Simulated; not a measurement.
# Second-order optical response of Ga2SeS (model structure)

Aim: the second-order susceptibility of Ga2SeS (model structure), which has no centre of inversion. The cell was made here by substitution or stacking, whether or not such a phase is known.

Main program and level: unnamed code; DFT, PBE, plane-wave PAW, default files, scalar-relativistic, independent-particle optical response without local fields.

### 1. Starting point

The cell holds 4 atoms: 1 Se, 2 Ga and 1 S. Its edges and angles: a = 3.669 Å, b = 3.669 Å, c = 33.025 Å, α = 90.0°, β = 90.0°, γ = 60.0°. The Se of the upper face replaced by S in a single layer of GaSe. Vacuum lies along c. The height across the vacuum is the one that the program set for its solve, not the one typed.

### 2. Relaxation

Spectra hang on bond lengths, so the cell is first brought to its minimum.

This step: DFT, PBE, plane-wave PAW, default files, scalar-relativistic, relaxation.

File input.yaml:

```yaml
crystal:
  lattice:
    - [3.66890897, 0.0, 0.0]
    - [1.83445449, 3.17736837, 0.0]
    - [0.0, 0.0, 20.74487116]
  atoms:
    - { symbol: Se, position: [0.66666667, 0.66666667, 0.38882735] }
    - { symbol: Ga, position: [0.0, 0.0, 0.44290587] }
    - { symbol: Ga, position: [0.0, 0.0, 0.5570461] }
    - { symbol: S, position: [0.66666667, 0.66666667, 0.61117265] }
  periodic: [true, true, false]
kpoints:
  mp_grid: { grid: [8, 8, 1] }
scf:
  occupations: { method: fermi_dirac, width: 0.05 }
hamiltonian:
  xc: pbe
  pseudopotentials: { kind: paw }
output:
  forces: true
  stress: true
relax:
  f_tol: 0.02
  max_steps: 50
  cell: {}
```

Launch:

```sh
dft run input.yaml --threads 4 --pin off --max-ram 8192MiB --backend cpu --events-out ev --progress --plain --runs-dir out
```

Numbers of over 12 decimals in the logs are rounded to 6 here.

Log:

```text
[...]
cell:  # Å, volume = 396.1269 Å³
    - [3.721604, -2.928212381713117e-9, 0]
    - [1.860802, 3.223003, 0]
    - [0, 0, 33.025049]
  atoms:
    - { symbol: Se, position: [0.666667, 0.666667, 0.241240] }
    - { symbol: Ga, position: [3.700743401643804e-17, -9.251858607474689e-18, 0.277967] }
    - { symbol: Ga, position: [3.700743401480776e-17, -9.251858607474689e-18, 0.352774] }
    - { symbol: S, position: [0.666667, 0.666667, 0.384300] }
[key lines of the parts left out:]
SCF converged after 9 iterations
Free energy (F): -13939.637934 eV
Fermi energy:    -4.948815 eV
P = ½ c Tr σ = 0.0246 N/m
```

It took 4.6 s on 4 threads of AMD EPYC 9R45, shared host; peak memory 0.75 GiB.

With the open boundary the program solves in a cell lengthened to 33.0 Å along the normal; volumes below are of that cell.

Step by step:

```
step  energy less that of the first step (eV)  largest force component (eV/Å)  volume (Å³)
   1                                   0.0000                          1.2127       384.99
   2                                  -0.1186                          0.2143       391.78
   3                                  -0.1229                          0.0490       395.07
   4                                  -0.1233                          0.0051       396.13
  5*                                  -0.1238                          0.0050       396.13
```

Relaxation steps marked * repeat the geometry before them on a plane-wave basis chosen anew for their cell, so energy and pressure can jump there.

The run keeps the 6 symmetry operations that it works with, so distortions that break them were not tested.

```csv
cell as run,before,after,change
a (Å),3.669,3.722,+1.4 %
b (Å),3.669,3.722,+1.4 %
```

The atoms that moved most (Å, along periodic axes as changes of fractional coordinates times the final cell, across vacuum about the mean position):

```
atom     dx     dy      dz  length
 Se1  0.000  0.000  -0.099   0.099
 Ga3  0.000  0.000   0.095   0.095
  S4  0.000  0.000   0.013   0.013
 Ga2  0.000  0.000  -0.008   0.008
```

The relaxed structure:

```xyz
4
Lattice="3.7216 0.0000 0.0000 1.8608 3.2230 0.0000 0.0000 0.0000 33.0250" Properties=species:S:1:pos:R:3
Se    3.7216    2.1487    7.9670
Ga    0.0000    0.0000    9.1799
Ga    0.0000    0.0000   11.6504
S     3.7216    2.1487   12.6915
```

The relaxation ends with a largest force component of 0.0050 eV/Å.

### 3. Ground state and bands

The self-consistent density comes first; it also tells whether there is a gap, which decides the occupations and the need for a Drude term.

This step: DFT, PBE, plane-wave PAW, default files, scalar-relativistic, ground state.

File input.yaml:

```yaml
crystal:
  lattice:
    - [3.7216038207, -2.9e-09, 0.0]
    - [1.8608019129, 3.2230034501, 0.0]
    - [0.0, 0.0, 33.0250492031]
  atoms:
    - { symbol: Se, position: [0.6666666667, 0.6666666667, 0.2412400878] }
    - { symbol: Ga, position: [0.0, 0.0, 0.2779666081] }
    - { symbol: Ga, position: [0.0, 0.0, 0.3527744631] }
    - { symbol: S, position: [0.6666666667, 0.6666666667, 0.3842999654] }
  periodic: [true, true, false]
kpoints:
  mp_grid: { grid: [8, 8, 1] }
  band_path:
    path:
      - [0.0, 0.0, 0.0]
      - [0.0, -0.5, 0.0]
      - [0.33333333, -0.33333333, 0.0]
      - [0.0, 0.0, 0.0]
    npoints: 20
scf:
  occupations: { method: fermi_dirac, width: 0.05 }
  n_extra_bands: 8
hamiltonian:
  xc: pbe
  pseudopotentials: { kind: paw }
output:
  forces: true
  stress: true
  populations: true
  write_bands: true
```

Log:

```text
[...]
Crystal: 4 atoms, lattice volume = 396.127 Å³
Basis set: ecut = 420 eV, 7779 PW (Γ), exchange–correlation on 50×50×450 points (8 copies of the dense FFT grid, shifted against one another)
Bands: 32, of which v1, the nominal top of the filled ones, is band 24 counted from 1 (23 counted from 0)
[...]
k-points: 10 of 64 (time reversal used)
[...]
SCF 1 converged in 8 iterations: F = -13939.637934 eV  dr2 = 1.71e-8
[...]
SCF converged after 8 iterations
Free energy (F): -13939.637934 eV
[...]
Fermi energy:    -4.948710 eV
[...]
```

Elapsed: 3.5 s, on 4 threads; peak memory 0.98 GiB.

This step gave:

```
free energy                  : -13939.6379 eV
Fermi energy                 : -4.949 eV
gap by band count            : 2.028 eV
electrons                    : 48
symmetry operations          : 6
gap on the k-mesh            : 2.028 eV
gap on the path              : 2.020 eV
least direct gap on the path : 2.133 eV
```

There is a gap, 2.02 eV on the path. The cell is left with forces up to 0.01 eV/Å after its relaxation.

### 4. Spectrum

The spectrum is a sum over vertical transitions between filled and empty bands at the fixed density, so many empty bands are needed.

This step: DFT, PBE, plane-wave PAW, default files, scalar-relativistic, independent-particle optical response without local fields.

input.yaml, the sections that differ from step 3:

```yaml
kpoints:
  mp_grid: { grid: [8, 8, 1] }
scf:
  occupations: { method: fixed }
output:
  optics:
    e_range: [0, 15]
    de: 0.05
    sigma: 0.1
    nscf_kmesh: { grid: [15, 15, 1] }
    bands: { spectra_wanted_up_to: 15 }
# crystal, hamiltonian: as in step 3
```

Log:

```text
[...]
Crystal: 4 atoms, lattice volume = 396.127 Å³
Basis set: ecut = 420 eV, 7779 PW (Γ)
Bands: 29, of which v1, the nominal top of the filled ones, is band 24 counted from 1 (23 counted from 0)
Symmetry: 6 space group operations
[...]
k-points: 10 of 64 (time reversal used)
[...]
SCF iter   1: F=—  HF=-13939.641394 eV  |F-HF|=—  |Δ(HF+E_count)|=         —  Δρ=9.27e-4  dr2=1.79e-2  ethr=1.77e-3  ⟨swp⟩=6.5  Hψ=1263  notcnv=0  defer=30
[...]
SCF iter  13: F=-13939.637983 eV  HF=-13939.637983 eV  |F-HF|=7.46e-11  |Δ(HF+E_count)|=  2.73e-11  Δρ=1.43e-8  dr2=4.03e-12  ethr=1.00e-12  ⟨swp⟩=15.9  Hψ=1443  notcnv=0
SCF 1 converged in 13 iterations: F = -13939.637983 eV  dr2 = 4.03e-12
[...]
NSCF: frozen V_eff on 27 k-points
[...]
output.optics: what the bands over the 91 summed would add to eps1, eps2 and the energy-loss function is held between a lower and an upper bound (6 Lanczos steps). eps1, eps2 and their loss function (loss_summed_bands) are given on every row as the summed bands alone make them. Along an axis, on a row where the two bounds hold the loss function to about 1 % of the greater of itself and 0.5 % of |1/eps|, its cell (loss_completed) is given, with the completed eps1 and eps2 that it is formed of (a cell that is left empty reads nan in the table and null in the record). The two bounds hold it so along every axis on all 301 rows up to 15.000 eV. [rest of the remark cut]
SCF converged after 13 iterations
Free energy (F): -13939.637983 eV
[...]
Internal energy: -13939.637983 eV  (E = F + TS)
E sigma→0 (E₀):  -13939.637983 eV
Fermi energy:    -6.018741 eV
[...]
--- Band table (eV; the first three rows and the last of 10) ---
  k-point 0: bands = [... 20 lower, -7.1723, -6.2424, -6.2424, -6.1242, -3.9912, -2.8029, -1.0658, -1.0658, ... 1 higher]
  k-point 1: bands = [... 20 lower, -7.3723, -7.3043, -6.4879, -6.0187, -3.2516, -2.2250, -1.4372 (-1.4372°), -0.8002, ... 1 higher]
  k-point 2: bands = [... 20 lower, -8.1415, -7.7922, -6.9833, -6.1530, -3.1106, -2.8447, -0.8283 (-0.8283°), -0.6068, ... 1 higher]
  k-point 9: bands = [... 20 lower, -9.2653, -8.2599, -7.4982, -7.3309, -3.2102, -2.6015, -1.2343, -0.3158, ... 1 higher]
  ° read free of the cell's end (the report's vacuum.weakly_bound_levels)
```

Run time: 28 s. Hardware: 4 threads; peak memory 1.5 GiB.

The column dr2 measures how far the density is from self-consistency, as an energy; F and HF (Harris–Foulkes) agree once it is small.

This step gave:

- static polarisability along x: 4.503 Å
- onset (0.5 % absorbance, or the direct gap if higher): 2.244 eV
- strongest absorbance peak: 4.158 eV
- peak absorbance: 27.73 %
- least direct gap on the mesh: 2.133 eV
- bands summed: 91
- spectra valid up to: 21.68 eV
- program's estimate of the k-sum error in Im epsilon: 0.04 %
- electrons in the f-sum: 18.74

The absorbance of the free sheet, E ∥ x or y has structure finer than the step of the table below, so its rows give means over 0.5 eV, whole bins alone (the curve runs from 0 to 15 eV). Peaks (eV: height): 4.15: 27.7, 4.65: 27.4, 6.40: 20.1.

Absorbance of the free sheet, E ∥ x or y against photon energy; means over each step:

```csv
photon energy (eV),"absorbance of the free sheet, E ∥ x or y (%)"
1.5,0
2.0,0.0632
2.5,0.960
3.0,2.77
3.5,7.46
4.0,18.5
4.5,23.3
5.0,23.7
5.5,17.9
6.0,15.7
6.5,18.1
7.0,17.0
7.5,13.8
8.0,10.3
8.5,8.91
9.0,7.56
9.5,6.93
10.0,7.54
10.5,6.31
11.0,4.76
11.5,4.31
12.0,4.47
12.5,3.32
13.0,2.90
13.5,2.44
14.0,2.42
14.5,2.77
```

### 5. Second-order susceptibility

Perturbation theory gives the static χ(2) as a third derivative of the energy, with local fields and without empty bands; it vanishes with a centre of inversion.

This step: DFT, PBE, plane-wave PAW, default files, scalar-relativistic, static second-order response by perturbation theory.

input.yaml, as its differences from that of step 4:

```diff
@@ -18,8 +18,3 @@
   pseudopotentials: { kind: paw }
-output:
-  optics:
-    e_range: [0, 15]
-    de: 0.05
-    sigma: 0.1
-    nscf_kmesh: { grid: [15, 15, 1] }
-    bands: { spectra_wanted_up_to: 15 }
+dielectric:
+  raman: true
```

Log:

```text
[...]
Crystal: 4 atoms, lattice volume = 396.127 Å³
Basis set: ecut = 420 eV, 7779 PW (Γ), exchange–correlation on 50×50×450 points (8 copies of the dense FFT grid, shifted against one another)
Bands: 29, of which v1, the nominal top of the filled ones, is band 24 counted from 1 (23 counted from 0)
[...]
k-points: 21 of 64 (irreducible under 2 space group operations, time reversal used)
[...]
SCF 1 converged in 11 iterations: F = -13939.637934 eV  dr2 = 4.43e-11
[...]
DFPT response loops at Γ: preconditioner auto → none (the input reference at scf.mixing.eps_inf says where Resta's filter doesn't serve); β = 0.50; Broyden in place of MSR1
[...]
Bands: 25, of which v1, the nominal top of the filled ones, is band 24 counted from 1 (23 counted from 0)
k-points: 136 of 512 (irreducible under 2 space group operations, time reversal used)
[...]
SCF 1 converged in 8 iterations: F = -13939.623933 eV  dr2 = 2.48e-11
[...]
SCF converged after 11 iterations
Free energy (F): -13939.637934 eV
[...]
Fermi energy:    -6.018772 eV
[...]
ε∞ (high-frequency dielectric tensor):
[...]
α∞ (the layer's polarisability for a field applied outside it; Å, Gaussian; ε∞ is over the cell's 33.025 Å):
[...]
solved inside a basis spanned on kpoints, on 16×16×2 k-points: ε∞ is read to err by 9.5e-3, Z* by 1.9e-2 e (field_mesh: kpoints solves on kpoints); Z* is corrected for what the basis lacks
[...]
```

It took 7.3 min on 4 threads; peak memory 3.8 GiB; 25 min of CPU time.

Read-outs, printed or worked out from the files:

```
largest chi(2) component at low energy : 54.98 nm pm/V
```

Static second-order susceptibility; symmetry ties some of these components together, cell value times cell height. Chi2, by row:

```csv
component,χ(2) (nm·pm/V)
xxy,-54.98
yyy,54.98
```

### 6. Results

```json
{"gap on the path": "2.02 eV", "least direct gap on the path": "2.13 eV", "static polarisability along x": "4.50 Å", "onset (0.5 % absorbance, or the direct gap if higher)": "2.24 eV", "strongest absorbance peak": "4.16 eV", "peak absorbance": "27.7 %", "largest chi(2) component at low energy (second-order susceptibility)": "55.0 nm pm/V"}
```

The largest component at low energy is 55.0 nm pm/V. In the base spectrum excitons and phonon-assisted transitions are missing, and so are local fields; PBE gaps are as a rule too small, which pulls the onset down and the polarisability up. In the base run ε includes the program's bounded estimate of what the bands above those summed add. In the base run the cell is 33.0 Å high, and the in-plane polarisability is (ε − 1) times that height over 4π; a run in another cell uses its own height.

[Logs are printed without paths, hosts, clocks, repeated set-up lines and the standing remarks that a program may print on its own settings, such as how far it seeks lower states.]

[Hosts, paths, dates, database ids (printed as entryN), source tags and the programs' standing remarks are cut or masked in the printed files.]
